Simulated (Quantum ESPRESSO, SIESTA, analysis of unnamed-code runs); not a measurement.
**Where C_As puts its levels in AlAs (F-43m) (SIESTA)**

Question: at which Fermi levels does C_As in AlAs (F-43m) change its charge? Model: a cell of 54 host atoms with 1 As taken out and 1 C put in.

Calculated with SIESTA 5.4.2; SIESTA numerical-orbital DFT, PBEsol, DZP basis, PseudoDojo 0.4.1 potentials converted to PSML; charged supercells in a uniform background, point-charge correction with alignment at far sites.

### 1. The structure

The cell holds 54 atoms: 27 Al, 26 As and 1 C. Its edges and angles: a = 12.091 Å, b = 12.091 Å, c = 12.091 Å, α = 59.9°, β = 59.9°, γ = 59.9°. It derives from AlAs (space group F-43m). Nearest the centre at fractional (0.417, 0.417, 0.417): C28 at 0.00 Å, Al29 at 2.47 Å, Al45 at 2.47 Å, Al33 at 2.47 Å, Al27 at 2.47 Å, As16 at 4.03 Å, As24 at 4.03 Å, As12 at 4.03 Å.

Coordinates:

```xyz
54
Lattice="0.0079 8.5500 8.5500 8.5500 0.0079 8.5500 8.5500 8.5500 0.0079" Properties=species:S:1:pos:R:3 pbc="T T T"
Al    0.0004    0.0004    0.0004
As    1.4252    1.4252    1.4252
Al    2.8504    2.8504    0.0030
As    4.2752    4.2752    1.4278
Al    5.7004    5.7004    0.0056
As    7.1252    7.1252    1.4305
Al    2.8504    0.0030    2.8504
As    4.2752    1.4278    4.2752
Al    5.7004    2.8530    2.8530
As    7.1252    4.2778    4.2778
Al    8.5503    5.7030    2.8556
As    9.9752    7.1278    4.2805
Al    5.7004    0.0056    5.7004
As    7.1252    1.4305    7.1252
Al    8.5503    2.8556    5.7030
As    9.9752    4.2805    7.1278
Al   11.4003    5.7056    5.7056
As   12.8252    7.1304    7.1304
Al    0.0030    2.8504    2.8504
As    1.4278    4.2752    4.2752
Al    2.8530    5.7004    2.8530
As    4.2778    7.1252    4.2778
Al    5.7030    8.5503    2.8556
As    7.1278    9.9752    4.2805
Al    2.8530    2.8530    5.7004
As    4.2778    4.2778    7.1252
Al    5.7030    5.7030    5.7030
C     7.1278    7.1278    7.1278
Al    8.5530    8.5530    5.7056
As    9.9778    9.9778    7.1304
Al    5.7030    2.8556    8.5503
As    7.1278    4.2805    9.9752
Al    8.5530    5.7056    8.5530
As    9.9778    7.1304    9.9778
Al   11.4029    8.5556    8.5556
As   12.8278    9.9804    9.9804
Al    0.0056    5.7004    5.7004
As    1.4305    7.1252    7.1252
Al    2.8556    8.5503    5.7030
As    4.2805    9.9752    7.1278
Al    5.7056   11.4003    5.7056
As    7.1304   12.8252    7.1304
Al    2.8556    5.7030    8.5503
As    4.2805    7.1278    9.9752
Al    5.7056    8.5530    8.5530
As    7.1304    9.9778    9.9778
Al    8.5556   11.4029    8.5556
As    9.9804   12.8278    9.9804
Al    5.7056    5.7056   11.4003
As    7.1304    7.1304   12.8252
Al    8.5556    8.5556   11.4029
As    9.9804    9.9804   12.8278
Al   11.4056   11.4056   11.4056
As   12.8304   12.8304   12.8304
```

Known beforehand: the electronic dielectric constant, 10.53, and the static one, 12.59, from a response run on this crystal (DFPT, PBEsol, Quantum ESPRESSO) at that run's own cell.

The cell's shortest repeat is 12.1 Å.

The primitive cell was relaxed at this level beforehand, to 46.23 Å³.

The defect-free supercell was relaxed beforehand, from displaced atoms: they ended at most 0.01 Å from the sites they started about, so the symmetric structure holds.

### 2. Band edges

Levels are counted from the valence top, which comes from the unit cell, dense mesh; the energy of the host comes from the defect-free supercell at the defects' own k-points, so that the host's part of the sampling error cancels.

host.fdf

```
SystemName                      AlAs
SystemLabel                     host
NumberOfSpecies                 2
NumberOfAtoms                   2
%block ChemicalSpeciesLabel
  1   13 Al
  2   33 As
%endblock ChemicalSpeciesLabel
LatticeConstant                 1.0 Ang
%block LatticeVectors
     0.002620000     2.849984000     2.849984000
     2.849984000     0.002620000     2.849984000
     2.849984000     2.849984000     0.002620000
%endblock LatticeVectors
AtomicCoordinatesFormat         Fractional
%block AtomicCoordinatesAndAtomicSpecies
     0.000068741     0.000068741     0.000068741  1
     0.249926875     0.249926875     0.249926875  2
%endblock AtomicCoordinatesAndAtomicSpecies
%block kgrid.MonkhorstPack
   10   0   0  0.00
    0  10   0  0.00
    0   0  10  0.00
%endblock kgrid.MonkhorstPack
XC.Functional                   GGA
XC.Authors                      PBEsol
PAO.BasisSize                   DZP
PAO.EnergyShift                 0.005 Ry
Mesh.Cutoff                     300 Ry
OccupationFunction              FD
ElectronicTemperature           0.01 eV
MaxSCFIterations                150
SCF.MustConverge                true
SCF.Mixer.Method                Pulay
SCF.Mixer.Weight                0.2
SCF.Mixer.History               10
SCF.DM.Tolerance                1.0e-4
SCF.H.Tolerance                 1.0e-3 eV
WriteForces                     true
Charge.Mulliken                 end
```

Launch:

```bash
$ OMP_NUM_THREADS=1 siesta host.fdf > host.out
```

What it wrote:

```text
Version         : 5.4.2

                           ***********************
                           *  WELCOME TO SIESTA  *
                           ***********************

[...]
reinit: Reading from file host.fdf

reinit: -----------------------------------------------------------------------
reinit: System Name: AlAs
reinit: -----------------------------------------------------------------------
reinit: System Label: host
reinit: -----------------------------------------------------------------------

initatom: Reading input for the pseudopotentials and atomic orbitals ----------
Species number:   1 Atomic number:   13 Label: Al
Species number:   2 Atomic number:   33 Label: As

[... pseudopotential checks and orbital generation ...]

prinput: Basis input

PAO.BasisType split

%block ChemicalSpeciesLabel
    1   13 Al                      # Species index, atomic number, species label
    2   33 As                      # Species index, atomic number, species label
%endblock ChemicalSpeciesLabel

%block PAO.Basis                 # Define Basis set
# WARNING: This information might be incomplete!
[...]
(Free)E + p*V (eV/cell)    -2945.8793
Target enthalpy (eV/cell)    -2945.8670
[...]
siesta: Final energy (eV):
siesta:  Band Struct. =    -477.781106
siesta:       Kinetic =    2094.732736
siesta:       Hartree =    1025.460157
siesta:         Exch. =    -629.533925
siesta:         Corr. =     -39.760155
siesta:   Exch.-corr. =    -669.294080
siesta:  Ion-electron =   -4159.135716
siesta:       Ion-ion =   -1237.630123
siesta:         Total =   -2945.867026
siesta:         Fermi =      -4.866381
[...]
siesta: Stress tensor (static) (eV/Ang**3):
siesta:     0.000267   -0.000277   -0.000277
siesta:    -0.000277    0.000267   -0.000277
siesta:    -0.000277   -0.000277    0.000267
[...]
siesta: Cell volume =         46.233628 Ang**3
[...]
siesta: Pressure (static):
siesta:                Solid            Molecule  Units
siesta:          -0.00000290         -0.00000292  Ry/Bohr**3
siesta:          -0.00026654         -0.00026794  eV/Ang**3
siesta:          -0.42704384         -0.42928928  kBar
[...]
mulliken: Qtot =       18.000

Mulliken Atomic Populations:
Atom #   charge [q] valence [e]  Species
     1    -0.460704    3.460704  Al
     2     0.460704   14.539296  As
 Total    -0.000000

Job completed
```

Run time: 29 s. Hardware: 1 MPI rank of Intel Xeon Platinum 8259CL at 2.50GHz (Skylake/Cascade Lake), shared host; peak memory 0.21 GiB.

The gap at this level is 1.52 eV.

Test of the sampling: at one point at (¼, ¼, ¼) the host's energy lies 98 meV an atom above its value on the primitive cell's dense mesh, too far, so all defect runs take a 2×2×2 mesh.

### 3. Relaxing each charge state

Each state starts from the atoms near the defect displaced at random, so that no symmetry of the ideal site is imposed. An odd electron count needs spin polarisation, and the total moment is held fixed to keep the state apart from its neighbours in spin. Charge 0 is shown in full.

defect.fdf

```
SystemName                      Al27As26C
SystemLabel                     defect
NumberOfSpecies                 3
NumberOfAtoms                   54
%block ChemicalSpeciesLabel
  1   13 Al
  2   33 As
  3    6 C
%endblock ChemicalSpeciesLabel
LatticeConstant                 1.0 Ang
%block LatticeVectors
     0.007860000     8.549952000     8.549952000
     8.549952000     0.007860000     8.549952000
     8.549952000     8.549952000     0.007860000
%endblock LatticeVectors
AtomicCoordinatesFormat         Fractional
%block AtomicCoordinatesAndAtomicSpecies
     0.000022914     0.000022914     0.000022914  1
     0.083308958     0.083308958     0.083308958  2
     0.000022914     0.000022914     0.333356247  1
     0.083308958     0.083308958     0.416642292  2
     0.000022914     0.000022914     0.666689580  1
     0.083308958     0.083308958     0.749975625  2
     0.000022914     0.333356247     0.000022914  1
     0.083308958     0.416642292     0.083308958  2
     0.000022914     0.333356247     0.333356247  1
     0.079673273     0.414647775     0.420232207  2
     0.000022914     0.333356247     0.666689580  1
     0.084544629     0.419579860     0.745114477  2
     0.000022914     0.666689580     0.000022914  1
     0.083308958     0.749975625     0.083308958  2
     0.000022914     0.666689580     0.333356247  1
     0.084561437     0.746887718     0.420835152  2
     0.000022914     0.666689580     0.666689580  1
     0.083308958     0.749975625     0.749975625  2
     0.333356247     0.000022914     0.000022914  1
     0.416642292     0.083308958     0.083308958  2
     0.333356247     0.000022914     0.333356247  1
     0.418921164     0.078466193     0.419003438  2
     0.333356247     0.000022914     0.666689580  1
     0.420334525     0.084017279     0.745490054  2
     0.333356247     0.333356247     0.000022914  1
     0.418597643     0.413507647     0.087052406  2
     0.337185105     0.333392581     0.328960975  1
     0.412934744     0.414622041     0.419494143  3
     0.336469482     0.328949041     0.668803970  1
     0.419472251     0.417716524     0.745067671  2
     0.333356247     0.666689580     0.000022914  1
     0.416575629     0.747285676     0.081285938  2
     0.332962201     0.670164086     0.334749964  1
     0.415591463     0.747127706     0.421544901  2
     0.333356247     0.666689580     0.666689580  1
     0.416642292     0.749975625     0.749975625  2
     0.666689580     0.000022914     0.000022914  1
     0.749975625     0.083308958     0.083308958  2
     0.666689580     0.000022914     0.333356247  1
     0.746684126     0.087912444     0.415157114  2
     0.666689580     0.000022914     0.666689580  1
     0.749975625     0.083308958     0.749975625  2
     0.666689580     0.333356247     0.000022914  1
     0.754840475     0.415298221     0.080410754  2
     0.671640498     0.332521363     0.331826337  1
     0.745050640     0.419344967     0.417418081  2
     0.666689580     0.333356247     0.666689580  1
     0.749975625     0.416642292     0.749975625  2
     0.666689580     0.666689580     0.000022914  1
     0.749975625     0.749975625     0.083308958  2
     0.666689580     0.666689580     0.333356247  1
     0.749975625     0.749975625     0.416642292  2
     0.666689580     0.666689580     0.666689580  1
     0.749975625     0.749975625     0.749975625  2
%endblock AtomicCoordinatesAndAtomicSpecies
%block kgrid.MonkhorstPack
    2   0   0  0.50
    0   2   0  0.50
    0   0   2  0.50
%endblock kgrid.MonkhorstPack
XC.Functional                   GGA
XC.Authors                      PBEsol
PAO.BasisSize                   DZP
PAO.EnergyShift                 0.005 Ry
Mesh.Cutoff                     300 Ry
Spin                            polarized
%block DM.InitSpin
    27   0.200
    28   0.200
    29   0.200
    33   0.200
    45   0.200
%endblock DM.InitSpin
Spin.Fix                        true
Spin.Total                      1.0
OccupationFunction              FD
ElectronicTemperature           0.01 eV
MaxSCFIterations                150
SCF.MustConverge                true
SCF.Mixer.Method                Pulay
SCF.Mixer.Weight                0.1
SCF.Mixer.History               10
SCF.DM.Tolerance                3.0e-4
SCF.H.Tolerance                 3.0e-3 eV
WriteForces                     true
Charge.Mulliken                 end
SaveRho                         true
SaveElectrostaticPotential      true
Charge.Hirshfeld                end
Charge.Voronoi                  end
MD.TypeOfRun                    Broyden
MD.Steps                        90
MD.MaxForceTol                  0.04 eV/Ang
MD.MaxDispl                     0.15 Ang
WriteCoorStep                   true
AtomCoorFormatOut               Fractional
```

Launch:

```bash
$ OMP_NUM_THREADS=1 siesta defect.fdf > defect.out
```

What it wrote:

```text
Version         : 5.4.2

                           ***********************
                           *  WELCOME TO SIESTA  *
                           ***********************

[...]
reinit: Reading from file defect.fdf

reinit: -----------------------------------------------------------------------
reinit: System Name: Al27As26C
reinit: -----------------------------------------------------------------------
reinit: System Label: defect
reinit: -----------------------------------------------------------------------

[...]
initatom: Reading input for the pseudopotentials and atomic orbitals ----------
Species number:   1 Atomic number:   13 Label: Al
Species number:   2 Atomic number:   33 Label: As
Species number:   3 Atomic number:    6 Label: C

[... pseudopotential checks and orbital generation ...]

prinput: Basis input

PAO.BasisType split

%block ChemicalSpeciesLabel
    1   13 Al                      # Species index, atomic number, species label
    2   33 As                      # Species index, atomic number, species label
    3    6 C                       # Species index, atomic number, species label
%endblock ChemicalSpeciesLabel

%block PAO.Basis                 # Define Basis set
# WARNING: This information might be incomplete!
Al                    2                    # Species label, number of l-shells
 n=3   0   2                         # n, l, Nzeta
   6.641      4.635
   1.000      1.000
 n=3   1   2 P   1                   # n, l, Nzeta, Polarization, NzetaPol
   8.738      6.223
[...]
As                    4                    # Species label, number of l-shells
 n=4   0   2                         # n, l, Nzeta
[...]
n=4   1   2                         # n, l, Nzeta
[...]
n=3   2   1                         # n, l, Nzeta
   2.743
   1.000
 n=4   2   1                         # n, l, Nzeta
   6.885
   1.000
C                     2                    # Species label, number of l-shells
 n=2   0   2                         # n, l, Nzeta
[...]
n=2   1   2 P   1                   # n, l, Nzeta, Polarization, NzetaPol
[...]
%endblock PAO.Basis

prinput: ----------------------------------------------------------------------

coor:   Atomic-coordinates input format  =     Fractional

[...]
siesta: System type = bulk

initatomlists: Number of atoms, orbitals, and projectors:     54   832   962

[... echo of the settings ...]

siesta: k-grid: Number of k-points = 4
siesta: k-points from Monkhorst-Pack grid
siesta: k-cutoff (effective) =    12.080 Ang
siesta: k-point supercell and displacements
siesta: k-grid:     2     0     0      0.500
siesta: k-grid:     0     2     0      0.500
siesta: k-grid:     0     0     2      0.500

diag: Algorithm                                     = D&C
diag: Absolute tolerance                            =  0.100E-15
[...]
scf:    6   -76817.072837   -76817.072836   -76817.077611  0.000017 -5.182048 -5.543019  0.001219
     spin moment: {S} , |S| = {        0.0        0.0    1.00000 }     1.00000

SCF Convergence by DM+H criterion
[...]
SCF cycle converged after 6 iterations

[...]
siesta: E_KS(eV) =           -76817.0728

siesta: Atomic forces (eV/Ang):
     1    0.000179   -0.000521    0.001007
     2    0.003125   -0.000084   -0.000953
     3    0.001271    0.002032    0.006033
[...]
53    0.000387    0.002447    0.000432
    54    0.000659    0.002687    0.001590
   Tot    0.027240    0.000064    0.016564
   Max    0.020226
   Res    0.004366    sqrt( Sum f_i^2 / 3N )
   Max    0.020226    constrained

Stress tensor Voigt[x,y,z,yz,xz,xy] (kbar):       16.22       16.19       16.22       -1.18       -1.17       -1.18
[...]
outcoor: Relaxed atomic coordinates (fractional):
    0.00022823   -0.00032264    0.00012357   1       1  Al
    0.08367928    0.08296896    0.08302604   2       2  As
   -0.00057666   -0.00094190    0.33423704   1       3  Al
    0.08310401    0.08318077    0.41666860   2       4  As
    0.00014545   -0.00002071    0.66713763   1       5  Al
    0.08393261    0.08359102    0.74944808   2       6  As
[...]
0.41728900    0.41639449    0.41630329   3      28  C
[...]
0.66515168    0.66568873    0.33566127   1      51  Al
    0.75023515    0.74986039    0.41631940   2      52  As
    0.66685255    0.66671841    0.66681519   1      53  Al
    0.75015772    0.74994795    0.74992549   2      54  As

[...]
siesta: Final energy (eV):
siesta:  Band Struct. =  -12495.298818
siesta:       Kinetic =   54579.446780
siesta:       Hartree =   26925.642846
[...]
siesta:         Exch. =  -16436.469293
siesta:         Corr. =   -1042.327304
[...]
siesta:   Exch.-corr. =  -17478.796597
siesta:  Ion-electron = -108774.089441
siesta:       Ion-ion =  -32069.276424
[...]
siesta:         Total =  -76817.072836
siesta:      Fermi_up =      -5.182048
siesta:      Fermi_dn =      -5.543019

siesta: Stress tensor (static) (eV/Ang**3):
siesta:     0.010121   -0.000737   -0.000733
siesta:    -0.000737    0.010105   -0.000737
siesta:    -0.000733   -0.000737    0.010123

siesta: Cell volume =       1248.307959 Ang**3

siesta: Pressure (static):
siesta:                Solid            Molecule  Units
siesta:          -0.00011018         -0.00010944  Ry/Bohr**3
siesta:          -0.01011639         -0.01004805  eV/Ang**3
siesta:         -16.20823810        -16.09874423  kBar

[...]
mulliken: Qtot =      238.000

[...]
mulliken: Qtot =      237.000

Mulliken Atomic Populations:
Atom #   charge [q] valence [e]      Sz [e]  Species
     1    -0.457045    3.457045    0.010376  Al
     2     0.465242   14.534758    0.026922  As
     3    -0.479539    3.479539    0.007710  Al
     4     0.466346   14.533654    0.022913  As
     5    -0.457776    3.457776    0.008160  Al
     6     0.459585   14.540415    0.027245  As
[...]
28     0.156237    3.843763    0.015857  C
[...]
51    -0.455643    3.455643    0.011670  Al
    52     0.475142   14.524858    0.027374  As
    53    -0.430794    3.430794    0.009932  Al
    54     0.473990   14.526010    0.031220  As
 Total    -0.000000                1.000000

[...]
Job completed
```

Run time: 3 h. Hardware: 1 MPI rank; peak memory 1.6 GiB.

The steps and moves of this run count from the displaced start.

Relaxation path:

| step | energy less that of the first step (eV) | largest force (eV/Å) |
| --- | --- | --- |
| 0 | 0.0000 | 2.7261 |
| 1 | -0.5434 | 2.3688 |
| 2 | -1.7546 | 1.7462 |
| 3 | -2.5687 | 1.2462 |
| 4 | -2.6348 | 1.2850 |
| 5 | -2.8579 | 1.3811 |
| 6 | -2.9660 | 0.4744 |
| 7 | -3.0296 | 0.2960 |
| 8 | -3.0364 | 0.1875 |
| 9 | -3.0371 | 0.2139 |
| 10 | -3.0408 | 0.1075 |
| 11 | -3.0418 | 0.0249 |

The atoms that moved most (Å):

```csv
atom,dx,dy,dz,length
Al45,0.260,-0.274,-0.271,0.465
Al33,-0.284,0.239,-0.270,0.459
Al29,-0.230,-0.283,0.258,0.447
Al27,0.280,0.255,0.210,0.433
As10,-0.047,0.056,0.099,0.123
As22,0.071,-0.067,0.072,0.121
As44,0.081,0.013,-0.079,0.114
As32,0.063,0.073,-0.036,0.104
```

Neighbours of C28 at the end:

```csv
atom,distance (Å)
Al27,2.043
Al45,2.044
Al33,2.046
Al29,2.046
As32,3.945
As46,3.945
As40,3.945
As12,3.948
As30,3.950
As34,3.951
As26,3.952
As24,3.952
As16,3.954
As44,3.954
As22,3.958
As10,3.960
```

Energies on the run's own zero. States near gap, by row:

```
spin  k  band  energy (eV)  filled by count
  up  0   234       -5.976                1
  up  0   235       -5.816                1
  up  0   236       -5.816                1
  up  0   237       -5.465                1
  up  0   238       -5.465                1
  up  0   239        -3.42                0
  up  0   240       -3.388                0
  up  0   241       -3.387                0
  up  0   242       -3.226                0
  up  1   234       -6.025                1
  up  1   235       -5.924                1
  up  1   236       -5.851                1
  up  1   237       -5.774                1
  up  1   238        -5.57                1
  up  1   239        -3.66                0
  up  1   240       -3.003                0
  up  1   241       -2.957                0
  up  1   242       -2.858                0
down  0   233       -5.992                1
down  0   234       -5.943                1
down  0   235       -5.783                1
down  0   236       -5.783                1
down  0   237       -5.432                1
down  0   238       -5.431                0
down  0   239       -3.413                0
down  0   240       -3.384                0
down  0   241       -3.383                0
down  1   233       -6.046                1
down  1   234       -6.002                1
down  1   235       -5.898                1
down  1   236       -5.819                1
down  1   237        -5.76                1
down  1   238       -5.536                0
down  1   239       -3.655                0
down  1   240       -2.998                0
down  1   241       -2.949                0
```

[end of part 1 of 2]

[Logs are printed without paths, hosts, clocks, repeated set-up lines and the standing remarks that a program may print on its own settings, such as how far it seeks lower states.]

[Hosts, paths, dates, database ids (printed as entryN), source tags and the programs' standing remarks are cut or masked in the printed files.]

[For some hosts the program warned that the k-mesh of the response run may be too coarse for force constants and the static dielectric constant; such warnings are not shown here.]

[Charge tables in the logs are Mulliken or Hirshfeld populations, whose sizes and signs can differ; where basis functions stand at a vacancy, SIESTA counts their charge against the missing atom's valence.]

[In relaxation paths of CP2K, step 0 can be the structure after the first move, since the trajectory file begins there, and the last row can be the final structure solved once more.]

[This study's Quantum ESPRESSO runs used version 7.5.]
